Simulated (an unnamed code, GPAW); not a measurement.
## TePtS (model structure) sheet: optical absorption

Aim: how much light one layer of TePtS (model structure) absorbs, and at which energies. The structure is a model built here, which may or may not match a known phase. The cell is first relaxed with the unnamed code.

Program: GPAW 26.7.0. Level of theory: DFT, revPBE, plane-wave PAW (GPAW data sets), scalar-relativistic, RPA, optical limit. Results are calculated unless marked as measured.

### 1. The starting structure

The cell holds 3 atoms: 1 Pt, 1 Te and 1 S. Its edges and angles: a = 3.774 Å, b = 3.774 Å, c = 28.936 Å, α = 90.0°, β = 90.0°, γ = 120.0°. All Se replaced by S in a single layer of TePtSe. Vacuum lies along c. The height across the vacuum is the one that the program set for its solve, not the one typed.

### 2. Relaxation

Spectra hang on bond lengths, so the cell is first brought to its minimum.

This step: DFT, revPBE, plane-wave PAW, default files, scalar-relativistic, relaxation (unnamed code).

input.yaml reads:

```yaml
crystal:
  lattice:
    - [3.7737752473, -2.9e-09, 0.0]
    - [-1.8868876212, 3.2681852338, 0.0]
    - [0.0, 0.0, 18.65900517]
  atoms:
    - { symbol: Pt, position: [0.3333333333, 0.6666666667, 0.50311653] }
    - { symbol: Te, position: [0.0, 0.0, 0.4311888] }
    - { symbol: S, position: [0.6666666667, 0.3333333333, 0.5688112] }
  periodic: [true, true, false]
kpoints:
  mp_grid: { grid: [7, 7, 1] }
scf:
  occupations: { method: fermi_dirac, width: 0.05 }
hamiltonian:
  xc: revpbe
output:
  forces: true
  stress: true
relax:
  f_tol: 0.02
  max_steps: 50
  cell: {}
```

On the command line:

```bash
dft run input.yaml --threads 1 --pin off --max-ram 4096MiB --backend cpu --events-out ev --progress --plain --runs-dir out
```

Numbers of over 12 decimals in the logs are rounded to 6 here.

Output:

```text
Warning: crystal.periodic: the lattice vector that does not repeat stood 0.000° off the slab's normal, 18.659 Å along it as the deck builds it. The run solves the slab on a vector along the normal, 28.936 Å long, with every atom where it was (on the deck's vector they left 16.09 Å outside them, and the widest stretch free of ions among them is 1.34 Å). A fractional position that the run reports is one of the run's ce [...]
crystal.periodic: the lattice vector that does not repeat stood 0.000° off the slab's normal, 18.659 Å along it as the deck builds it. The run solves the slab on a vector along the normal, 28.936 Å long, with every atom where it was (on the deck's vector they left 16.09 Å outside them, and the widest stretch free of ions among them is 1.34 Å). A fractional position that the run reports is one of the run's cell, which [...]
Engine: dft, aarch64-unknown-linux-gnu
Pseudopotentials: kind: paw
Pseudopotential: Pt, paw, valence charge 18, recommended cutoff 420 eV (normal), Pt.paw
Pseudopotential: Te, paw, valence charge 16, recommended cutoff 420 eV (normal), Te.paw
Pseudopotential: S, paw, valence charge 6, recommended cutoff 420 eV (normal), S.paw
Functional definition: revPBE
  parameter kappa = 1.245
  parameter beta = 0.066725
  exchange = pbe_x(kappa = kappa, mu = beta*pi^2/3)
  correlation = pbe_c(beta = beta)
Crystal: 3 atoms, lattice volume = 356.877 Å³
Basis set: ecut = 420 eV, 6997 PW (Γ), exchange–correlation on 54×54×400 points (8 copies of the dense FFT grid, shifted against one another)
Bands: 24, of which v1, the nominal top of the filled ones, is band 20 counted from 1 (19 counted from 0)
Symmetry: 6 space group operations
Space group: P3m1 (ITA 156), of the structure as read, at distance tolerance 7.1e-5 Å
k-points: 8 of 49 (time reversal used)
Non-local potential: Pt, projectors of the file, l = 0: 3, l = 1: 2, l = 2: 2, l = 3: 1
Non-local potential: Te, projectors of the file, l = 0: 2, l = 1: 2, l = 2: 2, l = 3: 2
Non-local potential: S, projectors of the file, l = 0: 2, l = 1: 2, l = 2: 2
PAW form: soft (Blöchl's): semilocal exchange-correlation on the pseudo side does not see the compensation charge
PAW frozen core: Pt, regenerated for the run's functional, and the local potential with it (the file was generated under x = pbe(κ = 0.804, μ = 0.219515), c = pbe(β = 0.066725))
PAW frozen core: Te, regenerated for the run's functional, and the local potential with it (the file was generated under x = pbe(κ = 0.804, μ = 0.219515), c = pbe(β = 0.066725))
PAW frozen core: S, regenerated for the run's functional, and the local potential with it (the file was generated under x = pbe(κ = 0.804, μ = 0.219515), c = pbe(β = 0.066725))
PAW one-centre angular grid: Pt, 590 points (default); XC on 64 Gauss nodes
PAW one-centre angular grid: Te, 590 points (default); XC on 64 Gauss nodes
PAW one-centre angular grid: S, 110 points (default); XC on 64 Gauss nodes
Initial density: superposition of atomic densities (neutral atoms: chi_scale 0, normalization atom), corrected by the library's trained network
Initial wavefunctions: pseudopotential atomic-orbital guess
Functional: x = revpbe(κ = 1.245, μ = 0.219515), c = pbe(β = 0.066725)
SCF iter   1: F=—  HF=-20424.450434 eV  |F-HF|=—  |Δ(HF+E_count)|=         —  Δρ=1.49e-3  dr2=7.35e-3  ethr=1.77e-3  ⟨swp⟩=14.0  Hψ=1563  notcnv=0
preconditioner: auto → none  [insulator: Δε(μ)=1.223 eV  Ē_g=8.452 eV  σ=0.050 eV  W_gap=1.00  n_scr=16 (ndim 8)  ℏωp=9.2 eV  f_vac=0.777  D(μ)=0.00/eV (n_scr^D=0)  ε∞_Penn≈2.2]
SCF iter   2: F=—  HF=-20424.451852 eV  |F-HF|=—  |Δ(HF+E_count)|=   1.42e-3  Δρ=8.36e-4  dr2=1.83e-2  ethr=1.84e-5  ⟨swp⟩=4.2  Hψ=587  notcnv=0
SCF iter   3: F=—  HF=-20424.457075 eV  |F-HF|=—  |Δ(HF+E_count)|=   5.22e-3  Δρ=1.38e-3  dr2=7.78e-2  ethr=1.84e-5  ⟨swp⟩=4.6  Hψ=494  notcnv=0  recentre
SCF iter   4: F=—  HF=-20424.450717 eV  |F-HF|=—  |Δ(HF+E_count)|=   6.36e-3  Δρ=2.80e-4  dr2=2.47e-4  ethr=1.84e-5  ⟨swp⟩=3.5  Hψ=339  notcnv=0
SCF iter   5: F=—  HF=-20424.450869 eV  |F-HF|=—  |Δ(HF+E_count)|=   1.52e-4  Δρ=1.55e-4  dr2=1.24e-4  ethr=6.18e-7  ⟨swp⟩=3.9  Hψ=501  notcnv=0
SCF iter   6: F=—  HF=-20424.450892 eV  |F-HF|=—  |Δ(HF+E_count)|=   2.31e-5  Δρ=6.27e-5  dr2=8.19e-6  ethr=3.10e-7  ⟨swp⟩=2.8  Hψ=298  notcnv=0
SCF iter   7: F=—  HF=-20424.450804 eV  |F-HF|=—  |Δ(HF+E_count)|=   8.79e-5  Δρ=2.56e-5  dr2=2.73e-6  ethr=2.05e-8  ⟨swp⟩=3.1  Hψ=433  notcnv=0
SCF iter   8: F=—  HF=-20424.450804 eV  |F-HF|=—  |Δ(HF+E_count)|=   4.96e-7  Δρ=1.05e-5  dr2=3.82e-7  ethr=6.82e-9  ⟨swp⟩=2.1  Hψ=343  notcnv=0
SCF iter   9: F=-20424.450804 eV  HF=-20424.450804 eV  |F-HF|=1.52e-9  |Δ(HF+E_count)|=   1.48e-8  Δρ=1.42e-6  dr2=1.39e-8  ethr=2.50e-10  ⟨swp⟩=7.8  Hψ=936  notcnv=0
SCF 1 converged in 9 iterations: F = -20424.450804 eV  dr2 = 1.39e-8
  greatest PAW one-centre occupation: 1.000 electrons in one spin orbital (limit 2), on the Pt atom at site 0 (counted from 0), in its partial waves of l = 0
relax step   1: F+E_penalty+E_count = -20424.45080381 eV  Δ(F+E_penalty+E_count) = +0.000e0 eV  max|allowed force component| = 1.406e0 eV/Å  Δτ_max = 0.0000 Å  P = +3.997 N/m  Ω = 356.877 Å³  fix = [c, alpha, beta]  reactions: c +0.000 N/m  (9 SCF iters, dr2 threshold 1.00e-7 eV, accepted)
Crystal: 3 atoms, lattice volume = 368.167 Å³
Basis set: ecut = 420 eV, 7153 PW (Γ), exchange–correlation on 54×54×400 points (8 copies of the dense FFT grid, shifted against one another)
Initial density: handed on by an earlier stage of this run
Initial wavefunctions: those handed on with the density
iter 1 solved again at ethr=2.92e-4 eV; its pass at ethr=3.10e-3 eV (dr2=1.17e-1 eV) is discarded
SCF iter   1: F=—  HF=-20424.440034 eV  |F-HF|=—  |Δ(HF+E_count)|=         —  Δρ=7.73e-3  dr2=1.17e-1  ethr=2.92e-4  ⟨swp⟩=2.0  Hψ=1451  notcnv=0
preconditioner: auto → none  [insulator: Δε(μ)=0.665 eV  Ē_g=7.822 eV  σ=0.050 eV  W_gap=1.00  n_scr=16 (ndim 8)  ℏωp=9.1 eV  f_vac=0.770  D(μ)=0.02/eV (n_scr^D=0)  ε∞_Penn≈2.3]
SCF iter   2: F=—  HF=-20424.508377 eV  |F-HF|=—  |Δ(HF+E_count)|=   6.83e-2  Δρ=6.79e-3  dr2=8.98e-1  ethr=2.92e-4  ⟨swp⟩=4.2  Hψ=354  notcnv=0  recentre
SCF iter   3: F=—  HF=-20424.445490 eV  |F-HF|=—  |Δ(HF+E_count)|=   6.29e-2  Δρ=5.90e-3  dr2=2.48e-1  ethr=2.92e-4  ⟨swp⟩=4.2  Hψ=462  notcnv=0
SCF iter   4: F=—  HF=-20424.432647 eV  |F-HF|=—  |Δ(HF+E_count)|=   1.28e-2  Δρ=3.80e-3  dr2=2.36e-2  ethr=2.92e-4  ⟨swp⟩=3.2  Hψ=304  notcnv=0
SCF iter   5: F=—  HF=-20424.432627 eV  |F-HF|=—  |Δ(HF+E_count)|=   2.03e-5  Δρ=1.55e-3  dr2=1.93e-3  ethr=5.91e-5  ⟨swp⟩=2.2  Hψ=299  notcnv=0
[...]
SCF iter   3: F=—  HF=-20424.552826 eV  |F-HF|=—  |Δ(HF+E_count)|=   2.67e-2  Δρ=2.79e-3  dr2=3.31e-2  ethr=7.26e-5  ⟨swp⟩=4.4  Hψ=412  notcnv=0
SCF iter   4: F=—  HF=-20424.550608 eV  |F-HF|=—  |Δ(HF+E_count)|=   2.22e-3  Δρ=1.83e-3  dr2=3.78e-3  ethr=7.26e-5  ⟨swp⟩=1.6  Hψ=278  notcnv=0
SCF iter   5: F=—  HF=-20424.550782 eV  |F-HF|=—  |Δ(HF+E_count)|=   1.74e-4  Δρ=5.62e-4  dr2=4.13e-4  ethr=9.44e-6  ⟨swp⟩=2.6  Hψ=341  notcnv=0
SCF iter   6: F=—  HF=-20424.550851 eV  |F-HF|=—  |Δ(HF+E_count)|=   6.88e-5  Δρ=1.26e-4  dr2=2.02e-4  ethr=1.03e-6  ⟨swp⟩=3.0  Hψ=398  notcnv=0
SCF iter   7: F=—  HF=-20424.550834 eV  |F-HF|=—  |Δ(HF+E_count)|=   1.71e-5  Δρ=5.36e-5  dr2=5.36e-6  ethr=5.04e-7  ⟨swp⟩=2.0  Hψ=232  notcnv=0
SCF iter   8: F=—  HF=-20424.550750 eV  |F-HF|=—  |Δ(HF+E_count)|=   8.40e-5  Δρ=1.64e-5  dr2=3.66e-7  ethr=1.34e-8  ⟨swp⟩=4.2  Hψ=472  notcnv=0
SCF iter   9: F=—  HF=-20424.550710 eV  |F-HF|=—  |Δ(HF+E_count)|=   3.98e-5  Δρ=3.69e-6  dr2=2.40e-8  ethr=9.15e-10  ⟨swp⟩=2.8  Hψ=361  notcnv=0
SCF iter  10: F=—  HF=-20424.550710 eV  |F-HF|=—  |Δ(HF+E_count)|=   2.82e-9  Δρ=1.35e-6  dr2=4.85e-9  ethr=5.99e-11  ⟨swp⟩=3.1  Hψ=353  notcnv=0
SCF iter  11: F=—  HF=-20424.550710 eV  |F-HF|=—  |Δ(HF+E_count)|=   1.09e-9  Δρ=4.79e-7  dr2=2.13e-9  ethr=1.21e-11  ⟨swp⟩=3.5  Hψ=407  notcnv=0
SCF iter  12: F=—  HF=-20424.550710 eV  |F-HF|=—  |Δ(HF+E_count)|=  1.86e-10  Δρ=1.53e-7  dr2=5.52e-11  ethr=5.32e-12  ⟨swp⟩=2.1  Hψ=247  notcnv=0
SCF iter  13: F=—  HF=-20424.550710 eV  |F-HF|=—  |Δ(HF+E_count)|=  1.06e-10  Δρ=9.27e-8  dr2=2.18e-10  ethr=1.00e-12  ⟨swp⟩=10.6  Hψ=1268  notcnv=0
SCF iter  14: F=-20424.550710 eV  HF=-20424.550710 eV  |F-HF|=3.64e-12  |Δ(HF+E_count)|=    0.00e0  Δρ=2.45e-8  dr2=2.18e-12  ethr=1.00e-12  ⟨swp⟩=7.1  Hψ=1067  notcnv=0
SCF 3 converged in 14 iterations: F = -20424.550710 eV  dr2 = 2.18e-12
relax step   3: F+E_penalty+E_count = -20424.55070983 eV  Δ(F+E_penalty+E_count) = -9.991e-2 eV  max|allowed force component| = 3.225e-1 eV/Å  Δτ_max = 0.0607 Å  P = -0.318 N/m  Ω = 368.721 Å³  energy of the carried Pulay correction = -5.070e-4 eV  fix = [c, alpha, beta]  reactions: c -0.000 N/m  (14 SCF iters, accepted)
[...]
relax step   4: F+E_penalty+E_count = -20424.55460836 eV  Δ(F+E_penalty+E_count) = -3.899e-3 eV  max|allowed force component| = 5.291e-2 eV/Å  Δτ_max = 0.0127 Å  P = -0.005 N/m  Ω = 367.661 Å³  energy of the carried Pulay correction = -4.623e-4 eV  fix = [c, alpha, beta]  reactions: c -0.000 N/m  (8 SCF iters, dr2 threshold 3.00e-7 eV, accepted)
[...]
relax step   5: F+E_penalty+E_count = -20424.55480229 eV  Δ(F+E_penalty+E_count) = -1.939e-4 eV  max|allowed force component| = 7.681e-3 eV/Å  Δτ_max = 0.0053 Å  P = +0.065 N/m  Ω = 368.026 Å³  energy of the carried Pulay correction = -4.777e-4 eV  fix = [c, alpha, beta]  reactions: c +0.000 N/m  (6 SCF iters, dr2 threshold 1.75e-7 eV, accepted)
[...]
relax step   6: F+E_penalty+E_count = -20424.55481838 eV  Δ(F+E_penalty+E_count) = -1.609e-5 eV  max|allowed force component| = 6.596e-4 eV/Å  Δτ_max = 0.0012 Å  P = +0.010 N/m  Ω = 368.463 Å³  energy of the carried Pulay correction = -4.961e-4 eV  fix = [c, alpha, beta]  reactions: c +0.000 N/m  (8 SCF iters, dr2 threshold 6.67e-9 eV, accepted)
Initial wavefunctions: pseudopotential atomic-orbital guess (no wavefunctions were taken with the density)
iter 1 solved again at ethr=7.63e-7 eV; its pass at ethr=3.10e-3 eV (dr2=3.05e-4 eV) is discarded
SCF iter   1: F=—  HF=-20424.552467 eV  |F-HF|=—  |Δ(HF+E_count)|=         —  Δρ=8.03e-5  dr2=1.44e-6  ethr=7.63e-7  ⟨swp⟩=4.6  Hψ=2125  notcnv=0
preconditioner: auto → none  [insulator: Δε(μ)=0.996 eV  Ē_g=8.110 eV  σ=0.050 eV  W_gap=1.00  n_scr=16 (ndim 8)  ℏωp=9.1 eV  f_vac=0.777  D(μ)=0.00/eV (n_scr^D=0)  ε∞_Penn≈2.3]
SCF iter   2: F=—  HF=-20424.554229 eV  |F-HF|=—  |Δ(HF+E_count)|=   1.76e-3  Δρ=4.01e-5  dr2=1.93e-6  ethr=3.59e-9  ⟨swp⟩=4.9  Hψ=599  notcnv=0
SCF iter   3: F=—  HF=-20424.554743 eV  |F-HF|=—  |Δ(HF+E_count)|=   5.14e-4  Δρ=3.16e-5  dr2=1.51e-5  ethr=3.59e-9  ⟨swp⟩=4.2  Hψ=437  notcnv=0  recentre
SCF iter   4: F=—  HF=-20424.554834 eV  |F-HF|=—  |Δ(HF+E_count)|=   9.11e-5  Δρ=2.31e-5  dr2=3.88e-7  ethr=3.59e-9  ⟨swp⟩=2.5  Hψ=278  notcnv=0
SCF iter   5: F=—  HF=-20424.555193 eV  |F-HF|=—  |Δ(HF+E_count)|=   3.59e-4  Δρ=8.56e-6  dr2=7.68e-8  ethr=9.70e-10  ⟨swp⟩=3.8  Hψ=396  notcnv=0
SCF iter   6: F=—  HF=-20424.555266 eV  |F-HF|=—  |Δ(HF+E_count)|=   7.33e-5  Δρ=3.17e-6  dr2=2.51e-8  ethr=1.92e-10  ⟨swp⟩=3.1  Hψ=341  notcnv=0
SCF iter   7: F=—  HF=-20424.555279 eV  |F-HF|=—  |Δ(HF+E_count)|=   1.29e-5  Δρ=1.34e-6  dr2=3.23e-9  ethr=6.28e-11  ⟨swp⟩=3.1  Hψ=291  notcnv=0
SCF iter   8: F=—  HF=-20424.555283 eV  |F-HF|=—  |Δ(HF+E_count)|=   4.18e-6  Δρ=4.46e-7  dr2=1.63e-10  ethr=8.08e-12  ⟨swp⟩=3.0  Hψ=359  notcnv=0
SCF iter   9: F=-20424.555284 eV  HF=-20424.555284 eV  |F-HF|=1.65e-7  |Δ(HF+E_count)|=   1.04e-6  Δρ=1.18e-7  dr2=1.46e-11  ethr=1.00e-12  ⟨swp⟩=8.2  Hψ=1379  notcnv=0
SCF 7 converged in 9 iterations: F = -20424.555284 eV  dr2 = 1.46e-11
relax step   7: F+E_penalty+E_count = -20424.55528416 eV  Δ(F+E_penalty+E_count) = -4.658e-4 eV  max|allowed force component| = 5.098e-4 eV/Å  Δτ_max = 0.0000 Å  P = +0.008 N/m  Ω = 368.463 Å³  fix = [c, alpha, beta]  reactions: c +0.000 N/m  stress off target by 7.64e-3 N/m on what of the cell is left free  SCF on the basis re-selected at this cell (its energy is not comparable with the rows above)  (9 SCF iters)
basis re-selected at this cell: Δ(F+E_penalty+E_count) = -4.658e-4 eV, ΔP = -0.002 N/m vs the last step (what re-selecting the basis moved, of the pressure what is left beyond the Pulay correction that the steps carried, after the strain that the cell walked since its last selection, with what the two solves' SCF thresholds leave and, on support functions, any second-order correction that the steps lacked; it is no m [...]
SCF converged after 9 iterations
Free energy (F): -20424.555284 eV
Harris-Foulkes:  -20424.555284 eV  (|F-HF|=1.65e-7)
Internal energy: -20424.555268 eV  (E = F + TS)
E sigma→0 (E₀):  -20424.555276 eV
Entropy (-TS):   -0.000016 eV (-0.005 meV/atom)
Fermi energy:    -4.946389 eV
--- Per-component energies (eV) ---
  E_band       = -1200.625779
  E_kinetic    = 921.987917
  E_local      = -71833.841739  (includes V_loc(G=0)·N_el)
  E_nonlocal   = -84.522641
  E_hartree    = 35480.310971
  E_xc         = -482.586266
  E_vxc        = -492.691405  (∫ρ·V_xc dr)
  E_paw        = -14734.763965  (= ΣΔE_a)
  E_vpaw       = -672.179725  (= ΣTr[D̂ρ^β])
  E_aug_tail   = 0.000015  (compensation charges beyond the density's cutoff)
  E_ewald      = 30308.942789
  E_core_change = -0.082348  (= ΣΔE_core)
  E_smearing   = -0.000016  (= −TS)
  E_closure    = -0.000000  (closes the sum)
  Σ components = -20424.555284   (vs F -20424.555284, Δ=0.00e0)
--- Forces (eV/Å), atoms counted from 1 ---
  atom   1  Pt     0.00000000    -0.00000000    -0.00044214
  atom   2  Te    -0.00000000     0.00000000    -0.00006804
  atom   3  S     -0.00000000    -0.00000000     0.00050959
  max |Σ_I F_I| component: 5.86e-7 eV/Å
--- 2D stress c σ (N/m, compression-positive) ---
        0.007645      -0.000000      -0.000000
       -0.000000       0.007645      -0.000000
       -0.000000      -0.000000       0.000000
  P = ½ c Tr σ = 0.0076 N/m
--- Relaxed structure (6 steps of the walk, 5 accepted, 1 SCFs on fresh bases) ---
  F+E_penalty+E_count = -20424.55528416 eV   max|allowed force component| = 5.098e-4 eV/Å   (the final SCF, on the basis selected at the relaxed cell)
  cell:  # Å, volume = 368.4629 Å³
    - [3.834545, -2.910636125099325e-9, 0]
    - [-1.917273, 3.320814, 0]
    - [0, 0, 28.935794]
  atoms:
    - { symbol: Pt, position: [0.333333, 0.666667, 0.325857] }
    - { symbol: Te, position: [-4.686863400718601e-19, -4.686863400718597e-19, 0.276397] }
    - { symbol: S, position: [0.666667, 0.333333, 0.367019] }
```

Wall time 55 s (1 thread of Arm Neoverse V1, shared host); peak memory 0.49 GiB.

With the open boundary the program solves in a cell lengthened to 28.9 Å along the normal; volumes below are of that cell.

Step by step:

```
step  energy less that of the first step (eV)  largest force component (eV/Å)  volume (Å³)
   1                                   0.0000                          1.4061       356.88
   2                                   0.0174                          1.3157       368.17
   3                                  -0.0999                          0.3225       368.72
   4                                  -0.1038                          0.0529       367.66
   5                                  -0.1040                          0.0077       368.03
   6                                  -0.1040                          0.0007       368.46
  7*                                  -0.1045                          0.0005       368.46
```

Relaxation steps marked * repeat the geometry before them on a plane-wave basis chosen anew for their cell, so energy and pressure can jump there. Relaxation step 2 was tried and not accepted.

The run keeps the 6 symmetry operations that it works with, so distortions that break them were not tested.

```
cell as run  before  after  change
      a (Å)   3.774  3.835  +1.6 %
      b (Å)   3.774  3.835  +1.6 %
```

The atoms that moved most (Å, along periodic axes as changes of fractional coordinates times the final cell, across vacuum about the mean position):

```
atom     dx     dy      dz  length
 Te2  0.000  0.000  -0.048   0.048
 Pt1  0.000  0.000   0.041   0.041
  S3  0.000  0.000   0.007   0.007
```

The relaxed structure:

```cif
data_structure
_symmetry_space_group_name_H-M 'P 1'
_symmetry_Int_Tables_number 1
_cell_length_a 3.8345
_cell_length_b 3.8345
_cell_length_c 28.9358
_cell_angle_alpha 90.000
_cell_angle_beta 90.000
_cell_angle_gamma 120.000
_cell_volume 368.46
loop_
_atom_site_label
_atom_site_type_symbol
_atom_site_fract_x
_atom_site_fract_y
_atom_site_fract_z
_atom_site_occupancy
Pt1 Pt 0.33333 0.66667 0.32586 1
Te2 Te 0.00000 0.00000 0.27640 1
S3 S 0.66667 0.33333 0.36702 1
```

The relaxation ends with a largest force component of 5.1e-4 eV/Å.

(Continued in part 2 of 2.)

[Machine, clock and banner lines and Python warnings are left out of the logs.]

[Logs are printed without paths, hosts, clocks, repeated set-up lines and the standing remarks that a program may print on its own settings, such as how far it seeks lower states.]

[Hosts, paths, dates, database ids (printed as entryN), source tags and the programs' standing remarks are cut or masked in the printed files.]
